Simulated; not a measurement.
# Predicting a coupling of CuAgO2 from a short series in isotropic strain

How does one exchange coupling of CuAgO2 follow strain? One row of the series is withheld as a test of the fit.

Calculated with an electronic-structure code; PBEsol with U = 6 eV on Cu d; plane-wave spin-polarised DFT, collinear, PAW, exchange couplings from one run's states; PAW set soft_1.

In doubt: couplings from runs with rigid moments are approximate, which bears on exchange couplings and what follows from them.

## (1) The structure

It takes space group R-3m (No. 166, trigonal). Conventional cell: a = 3.039 Å, b = 3.039 Å, c = 18.590 Å, α = 90.00°, β = 90.00°, γ = 120.00°. Nearest to Cu lie 6 O at 2.04 Å. Nearest to Ag lie 2 O at 2.07 Å. Nearest to O lie 3 Cu at 2.04 Å and 1 Ag at 2.07 Å. Farther neighbours and most contacts between anions are not listed.

## (2) The reference run

Input file input.yaml:

```yaml
crystal:
  lattice:
    - [3.039101, 1.7546257804, 12.3933333334]
    - [0.0, 1.7546257804, 12.3933333334]
    - [1.5195505, -0.8773128902, 12.3933333334]
  atoms:
    - { symbol: Cu, position: [0.75, 0.5, 0.5], spin: 0.7 }
    - { symbol: Cu, position: [0.25, 0.5, 0.5], spin: -0.7 }
    - { symbol: Ag, position: [0.0, 0.0, 0.0] }
    - { symbol: Ag, position: [0.5, 0.0, 0.0] }
    - { symbol: O, position: [0.9444, 0.1112, 0.1112] }
    - { symbol: O, position: [0.4444, 0.1112, 0.1112] }
    - { symbol: O, position: [0.5556, 0.8888, 0.8888] }
    - { symbol: O, position: [0.0556, 0.8888, 0.8888] }
magnetization:
  spin_polarized: true
kpoints:
  mp_grid: { grid: [5, 10, 10] }
  band_path:
    path:
      - [0.0, 0.0, 0.0]
      - [0.5, 0.5, 0.5]
      - [0.5, 0.1700073976, 0.8299926024]
      - [0.1599852048, -0.1700073976, 0.5]
      - [0.5, 0.0, 0.5]
      - [0.0, 0.0, 0.0]
      - [0.0, -0.3350036988, 0.3350036988]
    npoints: 11
hamiltonian:
  xc: pbesol
  hubbard:
    sites: [{ species: Cu, l: d, u_eff: 6.0, starting_ns: occupation_matrices }]
    projectors: ortho-atomic
  pseudopotentials: { kind: paw, paw: { folder: soft_1 }, xc_functional: pbe }
scf:
  occupations: { method: fermi_dirac, width: 0.05 }
  lower_state_search: "off"
output:
  write_bands: true
  eigenstates:
    nscf_kmesh: { grid: [5, 10, 10] }
    top_band: c100
    exchange_couplings: { magnetic: [{ species: Cu }], moments: rigid }
checkpoint:
  read: ground.run
```

On the command line:

```sh
dft run input.yaml --threads 4 --pin off --max-ram 8192MiB --backend cpu --events-out ev --progress --plain --runs-dir out
```

Numbers of over 12 decimals in the logs are rounded to 6 here.

The program printed:

```text
[...]
k-point 1 ↑: bands = [... 46 lower, 9.4506, 9.6110, 9.8251, 10.0740, 11.3123, 11.5720, 12.2868, 13.6801, ... 8 higher]
  k-point 2 ↑: bands = [... 46 lower, 8.9201, 9.2940, 9.3470, 10.0480, 10.6651, 11.5102, 12.7444, 13.6914, ... 8 higher]
  k-point 57 ↓: bands = [... 46 lower, 8.7512, 9.3837, 10.0422, 10.2419, 10.9803, 11.5175, 13.4058, 13.4518, ... 8 higher]
Occupation matrices written to <dir>
[key lines of the parts left out:]
SCF converged after 21 iterations
Magnetization: 0.0000 μB (50.0000 up, 50.0000 down)
Free energy (F): -30454.904137 eV
Fermi energy:    10.202530 eV
```

Run time: 1.9 min. Hardware: 4 threads of Intel Xeon 6975P-C (Granite Rapids), shared host; peak memory 2.2 GiB.

The state is antiferromagnetic, the couplings are taken by the formula for rigid moments, and E = −Σ J_ij e_i·e_j over ordered pairs of unit vectors. The series follows the Cu–Cu pairs at 3.04 Å that are the strongest in this run. The other runs scale the cell and the atoms with it by 1 + ε, without relaxing, and converge the same order anew.

## (3) The series

| strain ε (%) | J (meV) | mean-field temperature (K) | largest moment (μB) | cheapest rotation on the mesh | gap |
| --- | --- | --- | --- | --- | --- |
| -4 | -3.723 | 152 | 0.79 | negative | none |
| -2 | -3.68 | 149 | 0.77 | negative | none |
| -1 | -3.597 | 145 | 0.76 | negative | none |
| 0 | -3.476 | 140 | 0.75 | negative | none |
| +1 | ? | ? | ? | ? | ? |
| +2 | -3.138 | 125 | 0.72 | negative | none |
| +4 | -2.695 | 106 | 0.69 | negative | none |

The cheapest rotation is the lowest energy of a small turn of the moments; a negative one marks a state that is not the lowest by its couplings. Wanted: J at strain ε = +1 %.

## (4) The fit

J is a net of several terms, and no law is assured; as a first guess try a power of the distance, |J| ∝ d^(−n), a straight line of ln|J| against ln(1 + ε): ln|J| = a + b ln(1 + ε), with n = −b.

| x = ln(1 + ε) | y = ln\|J\| | x − x̄ | y − ȳ | fit |
| --- | --- | --- | --- | --- |
| -0.04082 | 1.315 | -0.0388 | 0.101 | 1.372 |
| -0.02020 | 1.303 | -0.0182 | 0.0898 | 1.288 |
| -0.01005 | 1.280 | -0.00804 | 0.0670 | 1.246 |
| 0 | 1.246 | 0.00201 | 0.0328 | 1.205 |
| 0.01980 | 1.144 | 0.0218 | -0.0695 | 1.124 |
| 0.03922 | 0.9914 | 0.0412 | -0.222 | 1.044 |

With x̄ = -0.002009 and ȳ = 1.213, least squares gives b = Σ(x − x̄)(y − ȳ)/Σ(x − x̄)² = -4.091 and a = ȳ − b x̄ = 1.205. At x = 0.009950 the line gives y = 1.164, so J = -3.20 meV.

## (5) Summary of results

* J predicted by the fit: -3.20 meV
* J of the withheld run: -3.32 meV
* mean-field temperature of the withheld run: 133 K
* largest moment of the withheld run: 0.737 μB
* its cheapest rotation and gap: negative, none

What this shows: The fit predicts -3.20 meV, and the withheld run gave -3.32 meV: a miss of 3.6 %. The line holds the rows used within 6 % of J. No exponent is read from so poor a fit. In 7 of the 7 runs the program gave no Tyablikov temperature (state not lowest). In every row the state is not the lowest by its own couplings, so another order may lie lower. At -4 and -2 another pair is stronger than the one followed. Where the cheapest rotation is negative the state is not the lowest by its own couplings, or nearly so, and the mean-field temperature can be that of another order; the fit is made on J alone. At constrained moments the reference run gives 6.18 meV for these pairs.

What this leaves open: Computed site moments are counted inside spheres whose size follows the cell. Couplings at rigid moments can miss size and sign. Atoms were strained with the cell and not relaxed. Temperatures are mean-field values for classical spins, which lie above the model's own transition. Against total energies, these couplings put the other orders at 4.5 meV («ferro +», self-consistent 1.1), -24 meV («antiferro q=(0,0,1/2) +−», self-consistent 43) and -21 meV («antiferro q=(0,1/2,1/2) +−», self-consistent 54) a magnetic atom above «antiferro q=(1/2,1/2,1/2) +−» (free energies at a smearing of 0.05 eV; pairs out to 11.2 Å, the last 1 Å of which moves the sums by up to 1.7 meV; q in fractions of the reciprocal vectors of the smallest cell). The cell is a database entry; whether it is the phase that this substance takes at low temperature was not checked, so the results belong to this structure alone. The program's own search for lower states was off in the run that this rests on. This state has no gap, for one spin at least. Whether the real crystal is a metal was not checked: correlation or a distortion that this level or cell lacks can open a gap in such compounds, and a U can create order in a metal.

[Logs and program files are shortened in this print: banners, set-up blocks, solver, clock and traceback lines can be left out without a mark of their own.]

[Logs are printed without paths, hosts, clocks, repeated set-up lines and the standing remarks that a program may print on its own settings, such as how far it seeks lower states.]

[Hosts, paths, dates, database ids (printed as entryN), source tags and the programs' standing remarks are cut or masked in the printed files.]

[Where a cell is said to come from a database of computed structures, the database is the Materials Project.]
